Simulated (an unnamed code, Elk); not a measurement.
## Cost against accuracy in the optics of Ag2IBr (model structure)

Aim: to see which settings the spectrum of Ag2IBr (model structure) depends on, and what each costs. The cell was made here by substitution or stacking, whether or not such a phase is known. It was built so: 1 of the 2 Br atoms of the cell replaced by I in the P2_1/m structure of AgBr. The cell is first relaxed with the unnamed code.

Main program and level: Elk 11.2.3 (patched build); DFT, PBE, all-electron APW+lo, Dirac cores, scalar-relativistic bands, independent-particle optical response without local fields.

Report form: the programs' logs are mostly left out.

## 1. The starting structure

Symmetry: Pm, No. 6, monoclinic system. The conventional cell has a = 4.245 Å, b = 4.289 Å, c = 6.034 Å, α = 90.00°, β = 91.15°, γ = 90.00°. Nearest to I lie 6 Ag at 2.98 to 3.06 Å. Nearest to Ag lie 4 I at 2.98 to 3.06 Å and 2 Br at 3.01 to 3.05 Å. Nearest to Ag lie 4 Br at 2.98 to 3.06 Å and 2 I at 3.01 to 3.05 Å. Nearest to Br lie 6 Ag at 2.98 to 3.06 Å. 1 of the 2 Br atoms of the cell replaced by I in the P2_1/m structure of AgBr. Farther neighbours and most contacts between anions are not listed.

Coordinates:

```cif
data_structure
_symmetry_space_group_name_H-M 'Pm'
_symmetry_Int_Tables_number 6
_cell_length_a 4.2448
_cell_length_b 4.2888
_cell_length_c 6.0344
_cell_angle_alpha 90.000
_cell_angle_beta 91.148
_cell_angle_gamma 90.000
_cell_volume 109.83
loop_
_atom_site_label
_atom_site_type_symbol
_atom_site_symmetry_multiplicity
_atom_site_Wyckoff_symbol
_atom_site_fract_x
_atom_site_fract_y
_atom_site_fract_z
_atom_site_occupancy
I1 I 1 b 0.72313 0.50000 0.25540 1
Ag1 Ag 1 a 0.20852 0.00000 0.23988 1
Ag2 Ag 1 b 0.79148 0.50000 0.76012 1
Br1 Br 1 a 0.27687 0.00000 0.74460 1
```

## 2. Relaxation

Spectra hang on bond lengths, so the cell is first brought to its minimum.

This step: DFT, PBE, plane-wave PAW, default files, scalar-relativistic, relaxation (unnamed code).

Input file input.yaml:

```yaml
crystal:
  lattice:
    - [4.24483432, 0.0, 0.0]
    - [0.0, 4.28875716, 0.0]
    - [-0.12094316, 0.0, 6.03318861]
  atoms:
    - { symbol: I, position: [0.723132, 0.75, 0.255405] }
    - { symbol: Ag, position: [0.208525, 0.25, 0.239883] }
    - { symbol: Ag, position: [0.791475, 0.75, 0.760117] }
    - { symbol: Br, position: [0.276868, 0.25, 0.744595] }
kpoints:
  mp_grid: { grid: [5, 5, 4] }
scf:
  occupations: { method: fermi_dirac, width: 0.05 }
hamiltonian:
  xc: pbe
output:
  forces: true
  stress: true
relax:
  f_tol: 0.02
  max_steps: 50
  cell: {}
```

On the command line:

```sh
> dft run input.yaml --threads 4 --pin off --max-ram 8192MiB --backend cpu --events-out ev --progress --plain --runs-dir out
```

The job ended after 15 s (4 threads of Arm Neoverse V2, shared host; peak memory 0.47 GiB).

Step by step:

| step | energy less that of the first step (eV) | largest force component (eV/Å) | pressure (GPa) | volume (Å³) |
| --- | --- | --- | --- | --- |
| 1 | 0.0000 | 0.0966 | -0.46 | 109.83 |
| 2 | -0.0157 | 0.0713 | -0.02 | 108.78 |
| 3 | -0.0217 | 0.0089 | -0.05 | 108.76 |
| 4 | -0.0223 | 0.0022 | 0.03 | 108.55 |
| 5 | -0.0224 | 0.0011 | 0.00 | 108.65 |
| 6* | -0.0221 | 0.0011 | 0.00 | 108.65 |

Relaxation steps marked * repeat the geometry before them on a plane-wave basis chosen anew for their cell, so energy and pressure can jump there.

Forces are held to the 2 operations that the run works with; a distortion that breaks them can't arise in this run.

| cell as run | before | after | change |
| --- | --- | --- | --- |
| a (Å) | 4.245 | 4.277 | +0.8 % |
| b (Å) | 4.289 | 4.279 | -0.2 % |
| c (Å) | 6.034 | 5.937 | -1.6 % |
| β (°) | 91.15 | 90.00 | -1.3 % |
| volume (Å³/atom) | 27.46 | 27.16 | -1.1 % |

The atoms that moved most (Å, as changes of fractional coordinates times the final cell):

| atom | dx | dy | dz | length |
| --- | --- | --- | --- | --- |
| Ag2 | 0.173 | 0.000 | 0.062 | 0.184 |
| Ag3 | -0.168 | 0.000 | -0.062 | 0.179 |
| Br4 | -0.116 | 0.000 | 0.031 | 0.120 |
| I1 | 0.111 | 0.000 | -0.031 | 0.115 |

Final coordinates:

```cif
data_structure
_symmetry_space_group_name_H-M 'P 1'
_symmetry_Int_Tables_number 1
_cell_length_a 4.2767
_cell_length_b 4.2790
_cell_length_c 5.9371
_cell_angle_alpha 90.000
_cell_angle_beta 90.000
_cell_angle_gamma 90.000
_cell_volume 108.65
loop_
_atom_site_label
_atom_site_type_symbol
_atom_site_fract_x
_atom_site_fract_y
_atom_site_fract_z
_atom_site_occupancy
I1 I 0.74899 0.75000 0.25001 1
Ag2 Ag 0.24910 0.25000 0.25000 1
Ag3 Ag 0.75216 0.75000 0.75000 1
Br4 Br 0.24975 0.25000 0.75000 1
```

The relaxation ends with a largest force component of 0.0011 eV/Å and a pressure of 0.00 GPa.

## 3. Ground state

First the ground state: is it a metal or has it a gap?

This step: DFT, PBE, all-electron APW+lo, Dirac cores, scalar-relativistic bands, ground state (Elk 11.2.3 (patched build)).

Input file elk.in:

```
tasks
  0
  120

xctype
  20

nempty
  14

lorbcnd
  .true.

rgkmax
  7.0

swidth
  0.0018375

maxscl
  100

epsengy
  1e-05

sppath
  './'

avec
  8.081330535311 0.000000000000 0.081953262564
  0.000000000000 8.086070554698 0.000000000000
  -0.113770931459 0.000000000000 11.218839539244

atoms
  3
  'I.in'
  1
  0.748991579300 0.750000000000 0.250000000000   0.000 0.000 0.000
  'Ag.in'
  2
  0.249101103600 0.250000000000 0.250000000000   0.000 0.000 0.000
  0.752160786000 0.750000000000 0.750000000000   0.000 0.000 0.000
  'Br.in'
  1
  0.249746531100 0.250000000000 0.750000000000   0.000 0.000 0.000

ngridk
  7 7 6
```

On the command line:

```sh
> OMP_NUM_THREADS=4 elk
```

Numbers from this step:

| Property | Result |
| --- | --- |
| total energy | -20360 Ha |
| Fermi energy | 3.685 eV |
| DOS at the Fermi level | 0.001890 states/eV/cell |
| gap on the k-mesh | 0.6120 eV |
| direct gap on the mesh | 2.239 eV |

There is a gap, 0.61 eV on this mesh (points off the mesh can give less), so no carriers' term is needed.

## 4. Independent particles

With the density converged, the vertical transitions are summed over the zone.

This step: DFT, PBE, all-electron APW+lo, Dirac cores, scalar-relativistic bands, independent-particle optical response without local fields (Elk 11.2.3 (patched build)).

Edit elk.in of step 3 so:

```diff
@@ -1,4 +1,8 @@
 tasks
-  0
-  120
+  121
+
+optcomp
+  1 1
+  2 2
+  3 3
 
@@ -17,9 +21,7 @@
 swidth
-  0.0018375
+  0.0036749
 
-maxscl
-  100
-
-epsengy
-  1e-05
+wplot
+  400 100 0
+  0.0 0.80849
```

On the command line:

```sh
> OMP_NUM_THREADS=4 elk
```

Read-outs, printed or worked out from the files:

* electronic dielectric constant ε∞, mean over x, y and z (by symmetry where fewer were run): 6.930
* main peak of Im epsilon, first axis: 4.183 eV

Values under the direct gap are tails of Lorentzian lines. Im ε against photon energy; read off at these points:

| photon energy (eV) | E ∥ x or y | E ∥ z |
| --- | --- | --- |
| 0.00 | 0 | 0 |
| 0.50 | 0.0302 | 0.0296 |
| 1.00 | 0.0665 | 0.0659 |
| 1.50 | 0.127 | 0.124 |
| 2.00 | 0.325 | 0.273 |
| 2.50 | 1.09 | 0.805 |
| 3.00 | 3.25 | 3.70 |
| 3.50 | 8.51 | 7.19 |
| 3.91 | 12.8 | 15.7 |
| 4.00 | 13.0 | 13.7 |
| 4.18 | 16.1 | 13.8 |
| 4.50 | 8.08 | 11.6 |
| 5.00 | 5.60 | 5.45 |
| 5.50 | 5.40 | 4.57 |
| 6.00 | 5.13 | 3.26 |
| 6.50 | 3.89 | 3.52 |
| 7.00 | 4.01 | 3.82 |
| 7.32 | 4.34 | 5.91 |
| 7.50 | 4.13 | 4.63 |
| 8.00 | 3.83 | 4.37 |
| 8.50 | 4.01 | 4.64 |
| 9.00 | 3.20 | 3.63 |
| 9.50 | 3.45 | 3.45 |
| 10.00 | 3.47 | 2.92 |
| 10.50 | 2.57 | 2.33 |
| 11.00 | 2.20 | 2.05 |
| 11.50 | 1.60 | 1.66 |
| 12.00 | 1.14 | 1.25 |
| 12.50 | 0.981 | 0.917 |
| 13.00 | 0.994 | 0.955 |
| 13.50 | 0.899 | 0.944 |
| 14.00 | 0.993 | 0.941 |
| 14.50 | 1.14 | 1.00 |
| 15.00 | 1.06 | 1.05 |
| 15.50 | 0.944 | 0.889 |
| 16.00 | 0.948 | 0.868 |
| 16.50 | 1.01 | 1.06 |
| 17.00 | 0.932 | 0.891 |
| 17.50 | 0.871 | 0.919 |
| 18.00 | 0.910 | 0.812 |
| 18.50 | 0.721 | 0.738 |
| 19.00 | 0.636 | 0.649 |
| 19.50 | 0.546 | 0.571 |
| 20.00 | 0.480 | 0.503 |
| 20.50 | 0.545 | 0.540 |
| 21.00 | 0.491 | 0.454 |
| 21.50 | 0.435 | 0.425 |

The Im ε (E ∥ x or y) has its highest peak at 4.18 eV. 

## 5. RPA with local fields

The induced potential is part of this response.

This step: DFT, PBE, all-electron APW+lo, Dirac cores, scalar-relativistic bands, RPA, optical limit (Elk 11.2.3 (patched build)).

Edit elk.in of step 4 so:

```diff
@@ -1,3 +1,9 @@
 tasks
-  121
+  320
+
+fxctype
+  1
+
+gmaxrf
+  2.2
```

On the command line:

```sh
> OMP_NUM_THREADS=4 elk
```

The run was cut off at its time limit.

## 6. ALDA kernel

The adiabatic LDA kernel adds short-range exchange and correlation to the response; in crystals it binds no excitons.

This step: DFT, PBE, all-electron APW+lo, Dirac cores, scalar-relativistic bands, linear-response TDDFT with the ALDA kernel, optical limit (Elk 11.2.3 (patched build)).

Edit elk.in of step 5 so:

```diff
@@ -4,3 +4,3 @@
 fxctype
-  1
+  3
```

On the command line:

```sh
> OMP_NUM_THREADS=4 elk
```

Hardware: 4 threads.

The run was cut off at its time limit.

## 7. Loss at finite momentum

The inverse dielectric function at finite momentum is what electrons and inelastic X-rays measure.

This step: DFT, PBE, all-electron APW+lo, Dirac cores, scalar-relativistic bands, RPA, finite momentum transfer (Elk 11.2.3 (patched build)).

Edit elk.in of step 6 so:

```diff
@@ -4,3 +4,3 @@
 fxctype
-  3
+  1
 
@@ -9,6 +9,4 @@
 
-optcomp
-  1 1
-  2 2
-  3 3
+vecql
+  0.285714285714 0.000000000000 0.000000000000
 
@@ -31,3 +29,3 @@
   400 100 0
-  0.0 0.80849
+  0.0 1.10248
```

On the command line:

```sh
> OMP_NUM_THREADS=4 elk
```

Hardware: 4 threads.

The run was cut off at its time limit.

## 8. Outcome

- electronic dielectric constant ε∞, mean over x, y and z (by symmetry where fewer were run) (independent particles): 6.93
- main peak of Im epsilon, first axis: 4.18 eV

**Reading.** On the mesh the gap is 0.61 eV and the least direct gap 2.24 eV, so on this mesh the band edges lie at different points. Excitons and phonon-assisted transitions are missing, and so are local fields; PBE gaps are as a rule too small, which pulls the onset down and ε∞ up. Spin-orbit coupling is left out although heavy atoms are present. The sum runs over mesh points, so small or evenly spaced maxima can still be ripples of the mesh. Besides steps told in other documents, this task had 3 steps that ran out of time; those not told in a step above aren't shown.

[Machine, clock and banner lines and Python warnings are left out of the logs.]

[Logs are printed without paths, hosts, clocks, repeated set-up lines and the standing remarks that a program may print on its own settings, such as how far it seeks lower states.]

[Hosts, paths, dates, database ids (printed as entryN), source tags and the programs' standing remarks are cut or masked in the printed files.]
